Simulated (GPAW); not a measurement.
# Optical response of C

Aim: the dielectric function of C, and the optical constants that follow from it. The cell comes from an older database entry, whose edges can differ from later determinations, mostly by under a per cent.

Method: DFT, PBE, plane-wave PAW (GPAW data sets), scalar-relativistic, RPA, optical limit, in GPAW 26.7.0.

The database entry behind the starting cell differs from later determinations by our own check (an axis about 1.2 % long against later determinations), so it need not match the best structure at ambient conditions.

## 1. The starting structure

The structure is hexagonal, space group P6_3mc (No. 186). The conventional cell has a = 2.470 Å, b = 2.470 Å, c = 6.790 Å, α = 90.00°, β = 90.00°, γ = 120.00°. Nearest to C lie 3 C at 1.43 Å. Nearest to C lie 3 C at 1.43 Å.

## 2. Ground state

First the ground state: is it a metal or has it a gap?

This step: DFT, PBE, plane-wave PAW (GPAW data sets), scalar-relativistic, ground state (GPAW 26.7.0).

File gs.py:

```python
from ase import Atoms
from ase.dft.bandgap import bandgap
from gpaw import GPAW, PW, FermiDirac

atoms = Atoms(['C', 'C', 'C', 'C'],
              cell=[[2.470000000000, 0.000000000000, 0.000000000000],
                    [-1.235000000000, 2.139082747300, 0.000000000000],
                    [0.000000000000, 0.000000000000, 6.790000000000]],
              scaled_positions=[[0.666666666700, 0.333333333300, 0.505000000000],
                                [0.333333333300, 0.666666666700, 0.005000000000],
                                [0.000000000000, 0.000000000000, 0.500000000000],
                                [0.000000000000, 0.000000000000, 0.000000000000]],
              pbc=[True, True, True])
atoms.calc = GPAW(mode=PW(550), xc='PBE', kpts={'size': (12, 12, 4), 'gamma': True},
                  occupations=FermiDirac(0.05), maxiter=150, txt='gs.txt')
print('energy (eV)', atoms.get_potential_energy())
print('Fermi level (eV)', atoms.calc.get_fermi_level())
print('valence electrons', atoms.calc.get_number_of_electrons())
print('gap (eV)', bandgap(atoms.calc, output=None)[0])
print('direct gap (eV)', bandgap(atoms.calc, direct=True, output=None)[0])
atoms.calc.write('gs.gpw')
```

Launch:

```console
$ OMP_NUM_THREADS=1 python gs.py
```

Numbers of over 12 decimals in the logs are rounded to 6 here.

What it wrote:

```text
__  _  _
 | _ |_)|_||  |
 |__||  | ||/\| - 26.7.0

Versions:
  Python: 3.12.14
  ASE:    3.29.0
  Numpy:  2.5.5
  Scipy:  1.18.1
  Libxc:  7.0.0

Input parameters:
  mode=PW(ecut=550.0),
  kpts=MonkhorstPack(size=(12, 12, 4), gamma=True),
  maxiter=150,
  occupations=Occupations(name='fermi-dirac', width=0.05, fixmagmom=False),
  xc=XC(name='PBE')

Diagonalizing LCAO Hamiltonian
Converting LCAO to pw mode

       C   C

       CC

Atoms  # Å, Bohr magnetons
|   | symbol |         x |        y |        z |    initial magnetic moments |
| 0 |      C |  1.235000 | 0.713028 | 3.428950 | ( 0.0000,  0.0000,  0.0000) |
| 1 |      C | -0.000000 | 1.426055 | 0.033950 | ( 0.0000,  0.0000,  0.0000) |
| 2 |      C |  0.000000 | 0.000000 | 3.395000 | ( 0.0000,  0.0000,  0.0000) |
| 3 |      C |  0.000000 | 0.000000 | 0.000000 | ( 0.0000,  0.0000,  0.0000) |

Unit cell  # Å
| periodic |         x |        y |        z |  lengths |     angles |
|      yes |  2.470000 | 0.000000 | 0.000000 | 2.470000 |  90.000000 |
|      yes | -1.235000 | 2.139083 | 0.000000 | 2.470000 |  90.000000 |
|      yes |  0.000000 | 0.000000 | 6.790000 | 6.790000 | 120.000000 |

Number of symmetries: 6
Symmetry operations  # r_c * U_cc + t_c -> r_c
|   | kind |            matrix            |
| 0 |  σ   |  1, 1, 0,  0,-1, 0,  0, 0, 1 |
| 1 |  E   |  1, 0, 0,  0, 1, 0,  0, 0, 1 |
| 2 |  C3  |  0, 1, 0, -1,-1, 0,  0, 0, 1 |
| 3 |  σ   |  0,-1, 0, -1, 0, 0,  0, 0, 1 |
| 4 |  σ   | -1, 0, 0,  1, 1, 0,  0, 0, 1 |
| 5 |  C3  | -1,-1, 0,  1, 0, 0,  0, 0, 1 |

BZ-sampling:
  Number of BZ points: 576
  Number of IBZ points: 69

  Monkhorst-Pack size: [12, 12, 4]
  Monkhorst-Pack shift: [0.041667, 0.041667, 0.125]

K-points  # in reciprocal-cell coordinates
|     |                                coordinates |     weight |
|   0 | ( -0.00000000,  -0.00000000,   0.00000000) | 0.00173611 |
|   1 | ( -0.00000000,  -0.00000000,   0.25000000) | 0.00347222 |
|   2 | ( -0.00000000,  -0.00000000,   0.50000000) | 0.00173611 |
|   3 | (  0.08333333,  -0.00000000,  -0.25000000) | 0.01041667 |
|   4 | (  0.08333333,  -0.00000000,   0.00000000) | 0.01041667 |
|   5 | (  0.08333333,  -0.00000000,   0.25000000) | 0.01041667 |
|   6 | (  0.08333333,  -0.00000000,   0.50000000) | 0.01041667 |
|   7 | (  0.16666667,  -0.08333333,   0.00000000) | 0.01041667 |
|   8 | (  0.16666667,  -0.08333333,   0.25000000) | 0.02083333 |
|   9 | (  0.16666667,  -0.08333333,   0.50000000) | 0.01041667 |
| ... |                                            |            |
|  68 | (  0.50000000,   0.50000000,   0.50000000) | 0.00520833 |

Plane wave coefficients: 1070
Cutoff: 550.0 eV

Spin-components: 1 (collinear spins)
Bands:           14
Projectors:      20
Spin-degeneracy: 2
Datatype:        complex128

Parallelization:
  kpt:    1
  domain: 1
  band:   1

Density:
  Valence electrons: 16.0
  Components: 1
  Grid points: [14 14 40]
  Charge: 0.0  # |e|

Potential:
  Grid points: [14 14 40]

species:
  C:
    name:    Carbon
    id:
    Z:       6.0
    valence: 4
    core:    2
    charge:  0.0  # [|e|]
    compensation charges:
      type: gauss
      rc: 0.20  # [Å]
      lmax: 2
    cutoffs:
      filter: 1.14  # [Å]
      core: 1.14  # [Å]
    projectors
    | kind |    occ | energy [eV] | rcut [Å] |
    |   2s |  2.000 |     -13.751 |    0.635 |
    |   2p |  2.000 |      -5.284 |    0.635 |
    |    s |        |      13.461 |    0.635 |
    |    p |        |      21.927 |    0.635 |
    |    d |        |       0.000 |    0.635 |

    Using partial waves for C as LCAO basis

Reference energy: -4110.512462  # eV

eigensolver:
  PPCG
  Converge bands: occupied
  niter=2

density mixing:
  MSR1-Mixer
  Pratt-step length: 0.05
  Maximum mixing coefficient: 0.75
  Old densities: 10
  SVD Regularization: 0.005
  Good broyden scale: 1.0
  Trust region scale: 1.0
  Backstep threshold: 4.0
  History deletion threshold: 6.0
  Fourier metric: weight=20.0, sigma=0.015

occupation numbers:
  Fermi-Dirac:
    width: 0.0500  # eV

poisson solver:
  ecut: 4400.0  # eV

xc functional:
  name: PBE with 2 nearest neighbor stencil

convergence criteria:
- Maximum [total energy] change in last 3 cyles: 0.0005 eV / valence electron
- Maximum integral of absolute [dens]ity change: 0.0001 electrons / valence electron
- Maximum integral of absolute [eigenst]ate change: 4e-08 eV^2 / valence electron
maximum number of iterations: 150

SCF iterations
|iter     |      energy | eigst |  dens |
|iter:   1||  -38.691647 | +0.57 |       |
|iter:   2||  -38.442719 | -1.57 | -0.76 |
|iter:   3||  -36.790311 | -0.91 | -0.79 |
|iter:   4||  -36.805283 | -2.48 | -1.59 |
|iter:   5||  -36.809846 | -3.88 | -1.99 |
|iter:   6||  -36.809868c| -5.39 | -3.16 |
|iter:   7||  -36.809870c| -6.24 | -3.48 |
|iter:   8||  -36.809872c| -7.16 | -3.80 |
|iter:   9||  -36.809872c| -7.89c| -4.93c|

Converged in 9 steps
SCF loop duration: 10.808 s (1.201 s/step)
Energy contributions relative to reference atoms: (reference = -4110.512462)

Energy contributions:
  Kinetic:          34.132698
  Coulomb:         -35.304270
  Zero:              0.054363
  External:          0.000000
  Xc:              -35.691466
  Entropy:          -0.002394
  Spinorbit:         0.000000
  ----------------------------
  Free energy:     -36.811069
  Extrapolated:    -36.809872

dipole moment: (-4.885237, -8.461479, -26.124840)  # |e|*Ang

Fermi level: 6.008
Eigenvalues  # (at kpt = [-0.000, -0.000, 0.000])
| band index |      eig [eV] | occ [0-2] |
|          0 |       -13.578 |     2.000 |
|          1 |       -13.304 |     2.000 |
|          2 |        -2.412 |     2.000 |
|          3 |        -0.554 |     2.000 |
|          4 |         2.997 |     2.000 |
|          5 |         2.997 |     2.000 |
|          6 |         3.013 |     2.000 |
|          7 |         3.014 |     2.000 |
|          8 |        10.203 |     0.000 |
|          9 |        14.302 |     0.000 |
|         10 |        14.302 |     0.000 |
|         11 |        14.349 |     0.000 |
|         12 |        14.349 |     0.000 |
|         13 |        16.325 |     0.000 |

No gap
No difference between direct/indirect transitions

--- standard output ---
energy (eV) -36.809872
Fermi level (eV) 6.007774
valence electrons 16.0
gap (eV) 0.0
direct gap (eV) 0.0
```

Run time: 13 s. Hardware: 1 thread of Arm Neoverse V2, shared host; peak memory 0.15 GiB.

Read-outs, printed or worked out from the files:

```
energy       : -36.81 eV
Fermi energy : 6.008 eV
electrons    : 16
```

There are states at the Fermi level within the smearing, so the occupations stay smeared and the carriers get a Drude term.

## 3. Bands for the response

The response needs many more empty bands than the density does.

This step: DFT, PBE, plane-wave PAW (GPAW data sets), scalar-relativistic, bands at fixed density (GPAW 26.7.0).

File nscf.py:

```python
from ase.dft.bandgap import bandgap
from gpaw import GPAW, FermiDirac

calc = GPAW('gs.gpw').fixed_density(kpts={'size': (15, 15, 5), 'gamma': True}, nbands=36, convergence={'bands': 30},
                                    occupations=FermiDirac(0.05), txt='nscf.txt')
print('gap (eV)', bandgap(calc, output=None)[0])
print('direct gap (eV)', bandgap(calc, direct=True, output=None)[0])
print('top band over the Fermi level (eV)', min(calc.get_eigenvalues(kpt=k)[29] for k in range(len(calc.get_ibz_k_points()))) - calc.get_fermi_level())
calc.write('full.gpw', mode='all')
```

Launch:

```console
$ OMP_NUM_THREADS=1 python nscf.py
```

What it wrote:

```text
Diagonalizing LCAO Hamiltonian
Converting LCAO to pw mode
convergence criteria:
- Maximum integral of absolute [eigenst]ate change: 4e-08 eV^2 / valence electron
maximum number of iterations: 150

SCF iterations
|iter     |      energy | eigst |  dens |
|iter:   1||             | +3.14 |       |
|iter:   2||             | +1.66 |       |
|iter:   3||             | +0.18 |       |
|iter:   4||             | -1.15 |       |
|iter:   5||             | -2.51 |       |
|iter:   6||             | -3.65 |       |
|iter:   7||             | -4.76 |       |
|iter:   8||             | -5.75 |       |
|iter:   9||             | -6.76 |       |
|iter:  10||             | -7.36 |       |
|iter:  11||             | -8.00c|       |
SCF steps: 11
  __  _  _
 | _ |_)|_||  |
 |__||  | ||/\| - 26.7.0

Versions:
  Python: 3.12.14
  ASE:    3.29.0
  Numpy:  2.5.5
  Scipy:  1.18.1
  Libxc:  7.0.0

Input parameters:
  mode=PW(ecut=550.0),
  convergence={'bands': 30},
  gpts=array([14, 14, 40]),
  kpts=MonkhorstPack(size=(15, 15, 5), gamma=True),
  maxiter=150,
  nbands=36,
  occupations=Occupations(name='fermi-dirac', width=0.05, fixmagmom=False),
  parallel={},
  xc=XC(name='PBE')

--- standard output ---
gap (eV) 0.0
direct gap (eV) 0.0
top band over the Fermi level (eV) 30.624212
```

Run time: 58 s. Hardware: 1 thread; peak memory 0.24 GiB.

## 4. Dielectric function, RPA

Transitions between filled and empty bands, summed over the zone, give the optical response, so mesh, band count and broadening shape it.

The induced potential is part of this response.

This step: DFT, PBE, plane-wave PAW (GPAW data sets), scalar-relativistic, RPA, optical limit (GPAW 26.7.0).

File df.py:

```python
from gpaw.response.df import DielectricFunction

df = DielectricFunction('full.gpw', frequencies={'type': 'nonlinear', 'domega0': 0.03, 'omega2': 8},
                        ecut=50,
                        eta=0.12,
                        nbands=30,
                        rate=0.1,
                        txt='df.txt')
for direction in ['x', 'z']:
    df.get_dielectric_function(xc='RPA', direction=direction, filename=f'df_{direction}.csv')
```

Launch:

```console
$ OMP_NUM_THREADS=1 python df.py
```

What it wrote:

```text
Using integrator: PointIntegrator
NonLinearFrequencyDescriptor(from 0.000 to 53.918 eV, 475 points)
Nonperiodic BCs:  [False False False]
Using integrator: PointIntegrator
NonLinearFrequencyDescriptor(from 0.000 to 53.918 eV, 475 points)
Nonperiodic BCs:  [False False False]
Using integrator: PointIntegrator

Calculating chi0 body with:
    Ground state adapter containing:
    Number of spins: 1
    Number of kpoints: 1125
    Number of irreducible kpoints: 119
    Number of completely occupied states: 6
    Number of partially occupied states: 10

    Linear response parametrization:
    q_c: [0.0, 0.0, 0.0]
    Number of frequency points: 475
    Planewave cutoff: 50.0
    Number of bands: 30
    Number of planewaves: 37
    Broadening (eta): 0.12

Integrating chi0 body.

Symmetries of q_c:
    Direct symmetries (Uq -> q): 6
    Indirect symmetries (TUq -> q): 6
In total 12 allowed symmetries.

119 groups of equivalent kpoints. 89.422222% reduction.

Integral kind: spectral function

Calculating chi0 optical extensions with:
    Ground state adapter containing:
    Number of spins: 1
    Number of kpoints: 1125
    Number of irreducible kpoints: 119
    Number of completely occupied states: 6
    Number of partially occupied states: 10

    Linear response parametrization:
    Number of frequency points: 475
    Planewave cutoff: 50.0
    Number of bands: 30
    Number of planewaves: 37
    Broadening (eta): 0.12
Integrating chi0 head and wings.

Symmetries of q_c:
    Direct symmetries (Uq -> q): 6
    Indirect symmetries (TUq -> q): 6
In total 12 allowed symmetries.

119 groups of equivalent kpoints. 89.422222% reduction.

Integral kind: spectral function wings

Calculating drude chi0 with:
    Number of frequency points:475
    Plasma frequency decay rate: 0.1 eV

    Ground state adapter containing:
    Number of spins: 1
    Number of kpoints: 1125
    Number of irreducible kpoints: 119
    Number of completely occupied states: 6
    Number of partially occupied states: 10

Symmetries of q_c:
    Direct symmetries (Uq -> q): 6
    Indirect symmetries (TUq -> q): 6
In total 12 allowed symmetries.

119 groups of equivalent kpoints. 89.422222% reduction.

Integral kind: intraband
Plasma frequency:
[[0.73+0.j 0.  -0.j 0.  +0.j]
 [0.  -0.j 0.73+0.j 0.  -0.j]
 [0.  +0.j 0.  -0.j 0.35+0.j]]
```

It took 9.1 s on 1 thread; peak memory 0.2 GiB.

Numbers from this step:

```
centre of weight of the strongest loss peak in the window : 6.917 eV
```

The Im ε has structure finer than the step of the table below, so its rows give means over 0.5 eV, whole bins alone (the curve runs from 0.305 to 14.0 eV). Peaks (eV: height): E ∥ x 1.59: 17.8, 2.74: 13.3, 3.89: 17.0, 13.69: 8.97; E ∥ z 3.68: 0.986, 10.81: 3.13, 11.48: 6.31, 13.17: 3.43.

Sum at mesh points, not converged in k. The Im ε by photon energy; means over each step:

| photon energy (eV) | E ∥ x | E ∥ z |
| --- | --- | --- |
| 1.0 | 8.18 | 0.0578 |
| 1.5 | 11.9 | 0.197 |
| 2.0 | 8.21 | 0.580 |
| 2.5 | 8.37 | 0.509 |
| 3.0 | 8.90 | 0.370 |
| 3.5 | 8.73 | 0.720 |
| 4.0 | 14.0 | 0.722 |
| 4.5 | 7.48 | 0.420 |
| 5.0 | 3.82 | 0.241 |
| 5.5 | 2.56 | 0.168 |
| 6.0 | 1.44 | 0.119 |
| 6.5 | 1.12 | 0.0946 |
| 7.0 | 0.814 | 0.0797 |
| 7.5 | 0.551 | 0.0730 |
| 8.0 | 0.428 | 0.0659 |
| 8.5 | 0.326 | 0.0912 |
| 9.0 | 0.284 | 0.100 |
| 9.5 | 0.245 | 0.132 |
| 10.0 | 0.284 | 0.272 |
| 10.5 | 0.376 | 1.06 |
| 11.0 | 0.704 | 2.76 |
| 11.5 | 2.34 | 5.26 |
| 12.0 | 3.84 | 4.67 |
| 12.5 | 3.95 | 2.22 |
| 13.0 | 6.25 | 2.76 |
| 13.5 | 7.65 | 2.69 |

Values under 1 per cm are given as 1; sum at mesh points, not converged in k. Absorption coefficient against photon energy:

| photon energy (eV) | E ∥ x (1/cm) | E ∥ z (1/cm) |
| --- | --- | --- |
| 0.5 | 3.2e5 | 3213 |
| 1.0 | 2.4e5 | 1628 |
| 1.5 | 2.8e5 | 8511 |
| 2.0 | 4.1e5 | 43643 |
| 2.5 | 2.8e5 | 35170 |
| 3.0 | 4.8e5 | 34029 |
| 3.5 | 5.7e5 | 76833 |
| 4.0 | 1.2e6 | 90237 |
| 4.5 | 1.3e6 | 72463 |
| 5.0 | 9.6e5 | 41563 |
| 5.5 | 9.4e5 | 34219 |
| 6.0 | 6.8e5 | 19884 |
| 6.5 | 6.1e5 | 19934 |
| 7.0 | 4.7e5 | 21450 |
| 7.5 | 2.4e5 | 21245 |
| 8.0 | 1.4e5 | 15117 |
| 8.5 | 1.1e5 | 24629 |
| 9.0 | 88110 | 25477 |
| 9.5 | 67395 | 32307 |
| 10.0 | 73109 | 61035 |
| 10.5 | 1.0e5 | 1.9e5 |
| 11.0 | 1.6e5 | 6.0e5 |
| 11.5 | 5.2e5 | 1.5e6 |
| 12.0 | 8.7e5 | 1.8e6 |
| 12.5 | 9.1e5 | 1.2e6 |
| 13.0 | 1.6e6 | 1.1e6 |
| 13.5 | 2.1e6 | 1.6e6 |

(Continued in part 2 of 2.)

[Machine, clock and banner lines and Python warnings are left out of the logs.]

[Logs are printed without paths, hosts, clocks, repeated set-up lines and the standing remarks that a program may print on its own settings, such as how far it seeks lower states.]

[Hosts, paths, dates, database ids (printed as entryN), source tags and the programs' standing remarks are cut or masked in the printed files.]
